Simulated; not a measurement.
# Lattice dynamics of AlN (P6_3/mmc)

Wanted: phonon frequencies of AlN (P6_3/mmc) and what follows from them.

Main program and level: unnamed code; DFT LDA, scalar-relativistic, plane waves, PAW; PAW set soft_1.

**1. Starting point**

The structure is hexagonal, space group P6_3/mmc (No. 194). Conventional cell: a = 3.312 Å, b = 3.312 Å, c = 4.188 Å, α = 90.00°, β = 90.00°, γ = 120.00°. Nearest to Al lie 5 N at 1.91 to 2.09 Å. Nearest to N lie 5 Al at 1.91 to 2.09 Å. Farther neighbours and most contacts between anions are not listed.

**2. Rough relaxation**

The start is far from rest, so a relaxation with loose tolerances brings it close first.

Input file input.yaml:

```yaml
crystal:
  lattice:
    - [3.3121157418, 0.0, 0.0]
    - [-1.6560578709, 2.8683763727, 0.0]
    - [0.0, 0.0, 4.187563]
  atoms:
    - { symbol: Al, position: [0.33333333, 0.66666667, 0.75] }
    - { symbol: Al, position: [0.66666667, 0.33333333, 0.25] }
    - { symbol: "N", position: [0.33333333, 0.66666667, 0.25] }
    - { symbol: "N", position: [0.66666667, 0.33333333, 0.75] }
kpoints:
  mp_grid: { grid: [9, 9, 6] }
hamiltonian:
  xc: lda
  pseudopotentials: { kind: paw, paw: { folder: soft_1 }, xc_functional: pbe }
scf:
  occupations: { method: gaussian, width: 0.1 }
output:
  forces: true
  stress: true
  eigenvalues: true
relax:
  adjacent_minimum: "off"
  f_tol: 0.05
  max_steps: 80
  cell: { stress_tol: 0.5 }
```

Command:

```
$ dft run input.yaml --threads 4 --pin off --max-ram 10240MiB --backend cpu --events-out ev --progress --plain --runs-dir out
```

Numbers of over 12 decimals in the logs are rounded to 6 here.

The program printed:

```text
The last accepted step is kept in <dir> (removed where the run ends without a failure and the disk answers)
Engine: dft, aarch64-unknown-linux-gnu
Pseudopotentials: kind: paw
Pseudopotential: Al, paw, valence charge 3, recommended cutoff 420 eV (normal), soft_1/Al.paw
Pseudopotential: N, paw, valence charge 5, recommended cutoff 420 eV (normal), soft_1/N.paw
Functional definition: SPW92
[...]
cell:  # Å, volume = 38.1284 Å³
    - [3.273678, 0, 0]
    - [-1.636839, 2.835088, -1.6225456351595997e-18]
    - [0, -2.3687658747662822e-18, 4.108145]
  atoms:
    - { symbol: Al, position: [0.333333, 0.666667, 0.75] }
    - { symbol: Al, position: [0.666667, 0.333333, 0.250000] }
    - { symbol: N, position: [0.333333, 0.666667, 0.250000] }
    - { symbol: N, position: [0.666667, 0.333333, 0.75] }
[key lines of the parts left out:]
SCF converged after 4 iterations
Free energy (F): -1779.352898 eV
Fermi energy:    11.000142 eV
P = ⅓ Tr σ = -0.0803 GPa (-0.803 kbar)
```

Run time: 2.3 s. Hardware: 4 threads of Arm Neoverse V1, shared host; peak memory 0.37 GiB; 7.8 s of CPU time.

The steps of the relaxation:

```csv
step,energy less that of the first step (eV),largest force component (eV/Å),pressure (GPa),volume (Å³)
1,0.0000,0.0000,-8.74,39.78
2,-0.0356,0.0000,-4.63,38.98
3,-0.0505,0.0000,0.36,38.09
4,-0.0506,0.0000,0.07,38.13
5*,-0.0477,0.0000,-0.08,38.13
```

Relaxation steps marked * repeat the geometry before them on a plane-wave basis chosen anew for their cell, so energy and pressure can jump there.

The run keeps the 24 symmetry operations that it works with, so distortions that break them were not tested.

```csv
"conventional cell, symmetrised",before,after,change
a (Å),3.312,3.274,-1.2 %
b (Å),3.312,3.274,-1.2 %
c (Å),4.188,4.108,-1.9 %
volume (Å³/atom),9.95,9.53,-4.2 %
```

Final coordinates:

```xyz
4
Lattice="3.2737 0.0000 0.0000 -1.6368 2.8351 0.0000 0.0000 0.0000 4.1081" Properties=species:S:1:pos:R:3 pbc="T T T"
Al    0.0000    1.8901    3.0811
Al    1.6368    0.9450    1.0270
N     0.0000    1.8901    1.0270
N     1.6368    0.9450    3.0811
```

This step gave:

- pressure: -0.08030 GPa
- gap on the k-mesh: 3.609 eV
- volume per atom: 9.532 Å³
- direct gap on mesh: 3.609 eV

In this step the volume went from 9.95 to 9.53 Å³/atom.

**3. Bringing the structure to rest**

Harmonic phonons are second derivatives at a point where the forces vanish, and they are wanted at zero stress, so atoms and cell are relaxed first.

input.yaml, the sections that differ from step 2:

```yaml
crystal:
  lattice:
    - [3.2736781516, 0.0, 0.0]
    - [-1.6368390758, 2.8350884431, 0.0]
    - [0.0, 0.0, 4.1081446071]
  atoms:
    - { symbol: Al, position: [0.3333333333, 0.6666666667, 0.75] }
    - { symbol: Al, position: [0.6666666667, 0.3333333333, 0.25] }
    - { symbol: "N", position: [0.3333333333, 0.6666666667, 0.25] }
    - { symbol: "N", position: [0.6666666667, 0.3333333333, 0.75] }
scf:
  occupations: { method: gaussian, width: 0.02 }
relax:
  adjacent_minimum: "off"
  f_tol: 0.005
  max_steps: 80
  cell: { stress_tol: 0.05 }
# kpoints, hamiltonian, output: as in step 2
```

The program printed:

```text
[...]
Crystal: 4 atoms, lattice volume = 38.128 Å³
Basis set: ecut = 420 eV, 745 PW (Γ)
Bands: 12, of which v1, the nominal top of the filled ones, is band 8 counted from 1 (7 counted from 0)
Symmetry: 24 space group operations
[...]
k-points: 48 of 486
[...]
--- Relaxed structure (5 steps of the walk, 5 accepted, 1 SCFs on fresh bases) ---
[...]
cell:  # Å, volume = 38.1052 Å³
    - [3.275681, 0, 0]
    - [-1.637840, 2.836823, 0]
    - [0, 0, 4.100626]
  atoms:
    - { symbol: Al, position: [0.333333, 0.666667, 0.75] }
    - { symbol: Al, position: [0.666667, 0.333333, 0.25] }
    - { symbol: N, position: [0.333333, 0.666667, 0.25] }
    - { symbol: N, position: [0.666667, 0.333333, 0.75] }
[key lines of the parts left out:]
SCF converged after 4 iterations
Free energy (F): -1779.352985 eV
Fermi energy:    11.002311 eV
P = ⅓ Tr σ = -0.0024 GPa (-0.024 kbar)
```

The job ended after 2.4 s (4 threads; peak memory 0.37 GiB).

Step by step:

```csv
step,energy less that of the first step (eV),largest force component (eV/Å),pressure (GPa),volume (Å³)
1,0.0000,0.0000,-0.08,38.13
2,0.0000,0.0000,-0.05,38.12
3,-0.0001,0.0000,-0.16,38.13
4,-0.0002,0.0000,0.08,38.09
5,-0.0002,0.0000,0.00,38.11
6*,-0.0001,0.0000,0.00,38.11
```

Relaxation steps marked * repeat the geometry before them on a plane-wave basis chosen anew for their cell, so energy and pressure can jump there.

Forces are held to the 24 operations that the run works with; a distortion that breaks them can't arise in this run.

```csv
"conventional cell, symmetrised",before,after,change
a (Å),3.274,3.276,+0.1 %
b (Å),3.274,3.276,+0.1 %
c (Å),4.108,4.101,-0.2 %
volume (Å³/atom),9.53,9.53,-0.1 %
```

The relaxed structure:

```xyz
4
Lattice="3.2757 0.0000 0.0000 -1.6378 2.8368 0.0000 0.0000 0.0000 4.1006" Properties=species:S:1:pos:R:3 pbc="T T T"
Al    0.0000    1.8912    3.0755
Al    1.6378    0.9456    1.0252
N     0.0000    1.8912    1.0252
N     1.6378    0.9456    3.0755
```

Numbers from this step:

- pressure: -0.002422 GPa
- gap on the k-mesh: 3.619 eV
- volume per atom: 9.526 Å³
- direct gap on mesh: 3.619 eV

In this step the volume went from 9.53 to 9.53 Å³/atom.

**4. Tight relaxation**

Phonons need a cell at rest on their own settings, so the relaxation is repeated with tight tolerances on forces and stress on the k mesh and occupations of the first response run.

input.yaml, the sections that differ from step 3:

```yaml
crystal:
  lattice:
    - [3.2756806184, 0.0, 0.0]
    - [-1.6378403092, 2.8368226302, 0.0]
    - [0.0, 0.0, 4.1006263668]
  atoms:
    - { symbol: Al, position: [0.3333333333, 0.6666666667, 0.75] }
    - { symbol: Al, position: [0.6666666667, 0.3333333333, 0.25] }
    - { symbol: "N", position: [0.3333333333, 0.6666666667, 0.25] }
    - { symbol: "N", position: [0.6666666667, 0.3333333333, 0.75] }
kpoints:
  mp_grid: { grid: [9, 9, 8] }
scf:
  occupations: { method: fixed }
relax:
  adjacent_minimum: "off"
  f_tol: 0.001
  max_steps: 60
  cell: { stress_tol: 0.01 }
# hamiltonian, output: as in step 3
```

The program printed:

```text
[...]
Crystal: 4 atoms, lattice volume = 38.105 Å³
Basis set: ecut = 420 eV, 745 PW (Γ)
Bands: 12, of which v1, the nominal top of the filled ones, is band 8 counted from 1 (7 counted from 0)
Symmetry: 24 space group operations
[...]
k-points: 60 of 648
[...]
--- Relaxed structure (1 steps of the walk, 1 accepted, 1 SCFs on fresh bases) ---
[...]
cell:  # Å, volume = 38.1052 Å³
    - [3.275681, 0.0, 0.0]
    - [-1.637840, 2.836823, 0.0]
    - [0.0, 0.0, 4.1006263668]
  atoms:
    - { symbol: Al, position: [0.333333, 0.666667, 0.75] }
    - { symbol: Al, position: [0.666667, 0.333333, 0.25] }
    - { symbol: N, position: [0.333333, 0.666667, 0.25] }
    - { symbol: N, position: [0.666667, 0.333333, 0.75] }
[key lines of the parts left out:]
SCF converged after 5 iterations
Free energy (F): -1779.352990 eV
Fermi energy:    9.192620 eV
P = ⅓ Tr σ = -0.0019 GPa (-0.019 kbar)
```

Elapsed: 1.1 s, on 4 threads; peak memory 0.38 GiB.

Little changed from the start: no atom moved by 0.005 Å and no cell edge by 0.1 %.

This step gave:

```yaml
pressure: -0.001873 GPa
```

The forces vanish by symmetry and the pressure is -0.002 GPa, within the tolerances set. The cell now holds 9.53 Å³/atom.

**5. Linear response at the zone centre**

The zone centre comes first: it holds the modes that light can see, as far as symmetry allows. The response to a homogeneous field gives the Born charges and the dielectric tensor, and its change with displacement the Raman tensors.

input.yaml, as its differences from that of step 4:

```diff
@@ -18,9 +18,7 @@
 output:
-  forces: true
-  stress: true
   eigenvalues: true
-relax:
-  adjacent_minimum: "off"
-  f_tol: 0.001
-  max_steps: 60
-  cell: { stress_tol: 0.01 }
+phonons:
+  method: dfpt
+  dielectric: true
+  rigid_motions: translations
+  raman: true
```

The program printed:

```text
[...]
Crystal: 4 atoms, lattice volume = 38.105 Å³
Basis set: ecut = 420 eV, 745 PW (Γ), exchange–correlation on 48×48×60 points (8 copies of the dense FFT grid, shifted against one another)
Bands: 12, of which v1, the nominal top of the filled ones, is band 8 counted from 1 (7 counted from 0)
Symmetry: 24 space group operations
k-points: 185 of 648 (irreducible under 2 space group operations, time reversal used)
[...]
SCF iter   1: F=—  HF=-1782.321068 eV  |F-HF|=—  |Δ(HF+E_count)|=         —  Δρ=1.38e-1  dr2=8.69e0  ethr=3.10e-3  ⟨swp⟩=4.8  Hψ=11848  notcnv=0  defer=164
[...]
SCF iter   8: F=-1779.352991 eV  HF=-1779.352991 eV  |F-HF|=2.27e-13  |Δ(HF+E_count)|=  3.82e-11  Δρ=5.44e-8  dr2=9.75e-13  ethr=1.00e-12  ⟨swp⟩=6.4  Hψ=12735  notcnv=0
SCF 1 converged in 8 iterations: F = -1779.352991 eV  dr2 = 9.75e-13
[...]
NSCF: frozen V_eff on 4 k-points
DFPT response loops at Γ: preconditioner auto → none (the input reference at scf.mixing.eps_inf says where Resta's filter doesn't serve); β = 0.50; Broyden in place of MSR1
── the response to a field inside a basis, on 10×10×8 k-points: an SCF that follows is theirs, and a resumed run solves both again ──
Bands: 9, of which v1, the nominal top of the filled ones, is band 8 counted from 1 (7 counted from 0)
k-points: 120
[...]
Eigensolver: Dense (120 Hₖ)
SCF iter   1: F=—  HF=-1779.354618 eV  |F-HF|=—  |Δ(HF+E_count)|=         —  Δρ=3.59e-4  dr2=6.84e-6  ethr=1.00e-1
[...]
SCF iter   5: F=-1779.354619 eV  HF=-1779.354619 eV  |F-HF|=2.27e-13  |Δ(HF+E_count)|=  1.64e-10  Δρ=7.41e-8  dr2=6.71e-13  ethr=1.46e-11
SCF 1 converged in 5 iterations: F = -1779.354619 eV  dr2 = 6.71e-13
[...]
SCF converged after 8 iterations
Free energy (F): -1779.352991 eV
[...]
Internal energy: -1779.352991 eV  (E = F + TS)
E sigma→0 (E₀):  -1779.352991 eV
Fermi energy:    9.192620 eV
[...]
--- Band table (eV; the first three rows and the last of 185) ---
  k-point 0: bands = [... 4 lower, 5.8040, 7.5577, 7.5577, 9.1926, 12.8120, 13.7930, 17.4625, 17.4625]
  k-point 1: bands = [... 4 lower, 5.8640, 7.4861, 7.4861, 8.7775, 13.1431, 13.9731, 17.3252, 17.3252]
  k-point 2: bands = [... 4 lower, 6.0381, 7.2822, 7.2822, 7.8241, 13.8510, 14.4482, 17.1577, 17.1577]
  k-point 184: bands = [... 4 lower, 4.9130, 4.9130, 7.9934, 7.9934, 15.1142, 15.1142, 18.6744, 18.6744]
--- Phonons (Γ-DFPT): 4 representative perturbations + reference, on 185 of 648 k-points (Σ response iterations 12) ---
  k mesh reduced under 2 symmetry operations, with k and −k counted as one. Each operation leaves every solved perturbation unchanged. A smaller set is not considered because the run solves the response to a homogeneous field
  ASR residual: 2.364e-5 → 0.000e0 eV/Å²; symmetrization residual: 1.085e-6 eV/Å²
  ASR residual per site (eV/Å²): 7.75e-6 7.75e-6 2.36e-5 2.36e-5
  Γ frequencies (cm⁻¹): 0.00 0.00 0.00 285.84 338.09 338.09 417.61 685.93 685.93 687.60 701.76 701.76
  ε∞ (high-frequency dielectric tensor):
        4.438110     0.000000     0.000000
        0.000000     4.438110     0.000000
        0.000000     0.000000     4.840421
  ε⁰ (static dielectric tensor: ions relaxed, cell fixed):
        8.253981    -0.000000     0.000000
       -0.000000     8.253981    -0.000000
        0.000000    -0.000000    37.999223
  ε⁰ − ε∞ (ionic part):
        3.815871    -0.000000     0.000000
       -0.000000     3.815871    -0.000000
        0.000000    -0.000000    33.158801
  softest optical mode at Γ: 285.84 cm⁻¹; the repairs (sum rule, projections) moved no ω² at Γ by more than (0.84 cm⁻¹)²
  Born effective charges Z* (e; rows j = field, columns β = displacement):
    site 0:
         2.53174   -0.00000    0.00000
         0.00000    2.53174    0.00000
         0.00000    0.00000    3.11006
    site 1:
         2.53174    0.00000    0.00000
         0.00000    2.53174    0.00000
         0.00000    0.00000    3.11006
    site 2:
        -2.53174    0.00000   -0.00000
        -0.00000   -2.53174   -0.00000
        -0.00000   -0.00000   -3.11006
    site 3:
        -2.53174    0.00000   -0.00000
        -0.00000   -2.53174   -0.00000
        -0.00000   -0.00000   -3.11006
  Z* charge neutrality: 1.305e-4 e pre-enforcement
  solved inside a basis spanned on kpoints, on 10×10×8 k-points transformed towards the longest dipole: ε∞ is read to err by 1.3e-2, Z* by 1.1e-2 e (field_mesh: kpoints solves on kpoints); Z* is corrected for what the basis lacks
  Raman tensors (in the event stream and the table raman_tensors.tsv): an entry may err by 2.1e-3 Å², one of the second-order susceptibility by 2.7e-21 pm/V (basis, points and sum rule); their sum over the sites missed zero by 4.441e-16 Å² ahead of its enforcement
  optical modes at Γ without the LO–TO term, one row a degenerate level:
      ω (cm⁻¹)  modes    IR ((D/Å)²/amu)  static Raman (Å⁴/amu)  depolarisation
        285.84      1            48.4040                 0.0000               —
        338.09      2             0.0000                 0.3570           0.750
        417.61      1             0.0000                 0.0000               —
        685.93      2            64.1520                 0.0000               —
        687.60      1             0.0000                 0.0000               —
        701.76      2             0.0000                15.7735           0.750
  optical modes at Γ + LO–TO along q̂ = [1.0000, 0.0000, 0.0000]:
      ω (cm⁻¹)  modes    IR ((D/Å)²/amu)  static Raman (Å⁴/amu)  depolarisation
        285.84      1            48.4040                 0.0000               —
        338.09      2             0.0000                 0.3570           0.750
        417.61      1             0.0000                 0.0000               —
        685.93      1            32.0760                 0.0000               —
        687.60      1             0.0000                 0.0000               —
        701.76      2             0.0000                15.7735           0.750
        935.44      1            32.0760                 0.0000               —
  optical modes at Γ + LO–TO along q̂ = [0.0000, 1.0000, 0.0000]:
      ω (cm⁻¹)  modes    IR ((D/Å)²/amu)  static Raman (Å⁴/amu)  depolarisation
        285.84      1            48.4040                 0.0000               —
        338.09      2             0.0000                 0.3570           0.750
        417.61      1             0.0000                 0.0000               —
        685.93      1            32.0760                 0.0000               —
        687.60      1             0.0000                 0.0000               —
        701.76      2             0.0000                15.7735           0.750
        935.44      1            32.0760                 0.0000               —
  optical modes at Γ + LO–TO along q̂ = [0.0000, 0.0000, 1.0000]:
      ω (cm⁻¹)  modes    IR ((D/Å)²/amu)  static Raman (Å⁴/amu)  depolarisation
        338.09      2             0.0000                 0.3570           0.750
        417.61      1             0.0000                 0.0000               —
        685.93      2            64.1520                 0.0000               —
        687.60      1             0.0000                 0.0000               —
        701.76      2             0.0000                15.7735           0.750
        800.89      1            48.4040                 0.0000               —
```

Wall time 90 s (4 threads); peak memory 1.1 GiB.

Numbers from this step:

```yaml
sum_rule_residual_before_enforcement: 2.36e-5 eV/Å²
miss_of_the_charge_sum_rule: 1.31e-4 e
estimated_error_of_the_dielectric_tensor: 0.01274
estimated_error_of_the_born_charges: 0.01053 e
point_group: 6/mmm
highest_optical_mode_at_the_zone_centre_no_lo_to_term: 701.8 cm⁻¹
lowest_optical_zone_centre_mode: 285.8 cm⁻¹
mean_high_frequency_dielectric_constant: 4.572
largest_born_charge_third_of_the_trace: 2.725 e
mean_static_dielectric_constant: 18.17
top_of_the_zone_centre_spectrum_with_the_field: 935.4 cm⁻¹
```

Without the LO-TO term. Patterns of degenerate modes are one choice out of their space. The modes at Γ (shares of kinetic energy by element, %):

```csv
mode,frequency (cm⁻¹),symmetry,Al %,N %
1,0.0,acoustic,66,34
2,0.0,acoustic,66,34
3,0.0,acoustic,66,34
4,285.8,A2u,34,66
5,338.1,E2g,79,21
6,338.1,E2g,79,21
7,417.6,B1g,100,0
8,685.9,E1u,34,66
9,685.9,E1u,34,66
10,687.6,B1g,0,100
11,701.8,E2g,21,79
12,701.8,E2g,21,79
```

Displacements in mode 4 (285.8 cm⁻¹), the largest set to 1:
```
Al1  0.00  0.00 -0.52
Al2  0.00  0.00 -0.52
N3   0.00  0.00  1.00
N4   0.00  0.00  1.00
```

Displacements in mode 10 (687.6 cm⁻¹), the largest set to 1:
```
Al1  0.00  0.00 -0.05
Al2  0.00  0.00  0.05
N3   0.00  0.00 -1.00
N4   0.00  0.00  1.00
```

Optical modes at the zone centre, without and with the macroscopic field of the longitudinal modes; each column is sorted by frequency, so a row need not hold one and the same mode. Modes with and without the field, by row:

```csv
rank among optical modes,no field (cm⁻¹),"q along (1, 0, 0) (cm⁻¹)","q along (0, 0, 1) (cm⁻¹)"
1,285.8,285.8,338.1
2,338.1,338.1,338.1
3,338.1,338.1,417.6
4,417.6,417.6,685.9
5,685.9,685.9,685.9
6,685.9,687.6,687.6
7,687.6,701.8,701.8
8,701.8,701.8,701.8
9,701.8,935.4,800.9
```

Born charge (rows field, columns displacement) (e), principal values of the symmetric part by kind of site:

```csv
atom,atoms with these values,low,middle,high,mean
Al1,2,2.53,2.53,3.11,2.72
N3,2,-3.11,-2.53,-2.53,-2.72
```

In full for Al1:

```
2.53 0.00 0.00
0.00 2.53 0.00
0.00 0.00 3.11
```

High-frequency dielectric tensor:

```
4.44 0.00 0.00
0.00 4.44 0.00
0.00 0.00 4.84
```

Static dielectric tensor (ions relaxed, fixed cell):

```
 8.25  0.00  0.00
 0.00  8.25  0.00
 0.00  0.00 38.00
```

Transverse modes. Lines of the infrared spectrum (strongest = 100):

```csv
position (cm⁻¹),relative intensity
286,75
338,0.0
418,0.0
686,100
688,0.0
702,0.0
```

Activity x (w_L - w)^4 (n + 1)/w, 532 nm, 300 K; modes without the macroscopic field alone. Raman lines, with heights relative to the strongest:

```csv
position (cm⁻¹),relative intensity
286,0.0
338,6.1
418,0.0
686,0.0
688,0.0
702,100
```

Before it was imposed, the acoustic sum rule was missed by 2.4e-5 eV/Å² and the charge sum rule by 1.3e-4 e. Small misses are needed for a sound result but don't prove that mesh and cutoff are converged. The lowest optical mode is real, 286 cm⁻¹.

[end of part 1 of 2]

[Logs are printed without paths, hosts, clocks, repeated set-up lines and the standing remarks that a program may print on its own settings, such as how far it seeks lower states.]

[Hosts, paths, dates, database ids (printed as entryN), source tags and the programs' standing remarks are cut or masked in the printed files.]
